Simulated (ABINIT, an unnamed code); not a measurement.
Two runs on LiHS (Ama2).

```
Li H S
1.0
     6.15687    0.00000    0.00000
     0.00000    2.80920    2.75739
     0.00000   -2.80920    2.75739
Li H S
2 2 2
Direct
  0.50000 0.50166 0.50166
  0.00000 0.50166 0.50166
  0.25000 0.13309 0.98349
  0.75000 0.98349 0.13309
  0.75000 0.99876 0.47534
  0.25000 0.47534 0.99876
```

The cell and positions come from the Crystallography Open Database and are kept as given unless a step says otherwise.

The first (ABINIT, G0W0 on PBEsol, norm-conserving files, 2×2×2 mesh, 73 bands, screening to 114.3 eV, Godby-Needs plasmon pole) moved the gap on the mesh from 3.33 eV to 5.47 eV.

What gap does the second give (ABINIT, one-shot COHSEX on PBEsol, norm-conserving files, 2×2×2 mesh, 73 bands, screening to 114.3 eV, static)?

6.69 eV, that is +1.22 eV from the first. The static limit lacks the factor Z and usually overshoots.

In the one-shot COHSEX run levels were corrected at 1 k point alone, so a gap called «on the mesh» is the least over those, and an edge elsewhere would be missed.

The 2×2×2 mesh is coarse for this cell, which bears on the long-range parts of exchange and screening.

Wall times in the study that this comes from, which may hold more runs than are used here (ABINIT, PBEsol, LiHS, 6 atoms, cutoff 33 Ha), all on 4 MPI ranks of Arm Neoverse N1, shared host:

| run | k-mesh | bands | screening cutoff | frequencies | wall time |
| --- | --- | --- | --- | --- | --- |
| SCF | 4×6×6 | – | – | – | 56 s |
| states at fixed density | 2×2×2 | 180 | – | – | 1.9 min |
| screening | 2×2×2 | 73 | 4.2 Ha | plasmon pole | 16 s |
| G0W0 self-energy | 2×2×2 | 73 | 4.2 Ha | plasmon pole | 6.7 s |
| one-shot COHSEX self-energy | 2×2×2 | 73 | 4.2 Ha | – | 3.5 s |

Each time is that of one step. Some steps read the files of earlier runs, which need not all be listed here.

[Paths, hosts, dates, memory and timing lines, banners, echoed tables and standing remarks are left out of the program output.]

[Logs are printed without paths, hosts, clocks, repeated set-up lines and the standing remarks that a program may print on its own settings, such as how far it seeks lower states.]

[Runs of the session that timed out or met a known fault of the program may be left out.]

[Hosts, paths, dates, database ids (printed as entryN), source tags and the programs' standing remarks are cut or masked in the printed files.]

[G0W0 gaps are taken among the corrected bands and points alone; a level outside them can change the order at an edge.]

[Where the unnamed code stands beside ABINIT at settings called matched, ABINIT's density can come from a denser mesh and the files from another edition; pairs whose starting gaps differed by over 0.03 eV were left out, so agreement reads better than it is.]
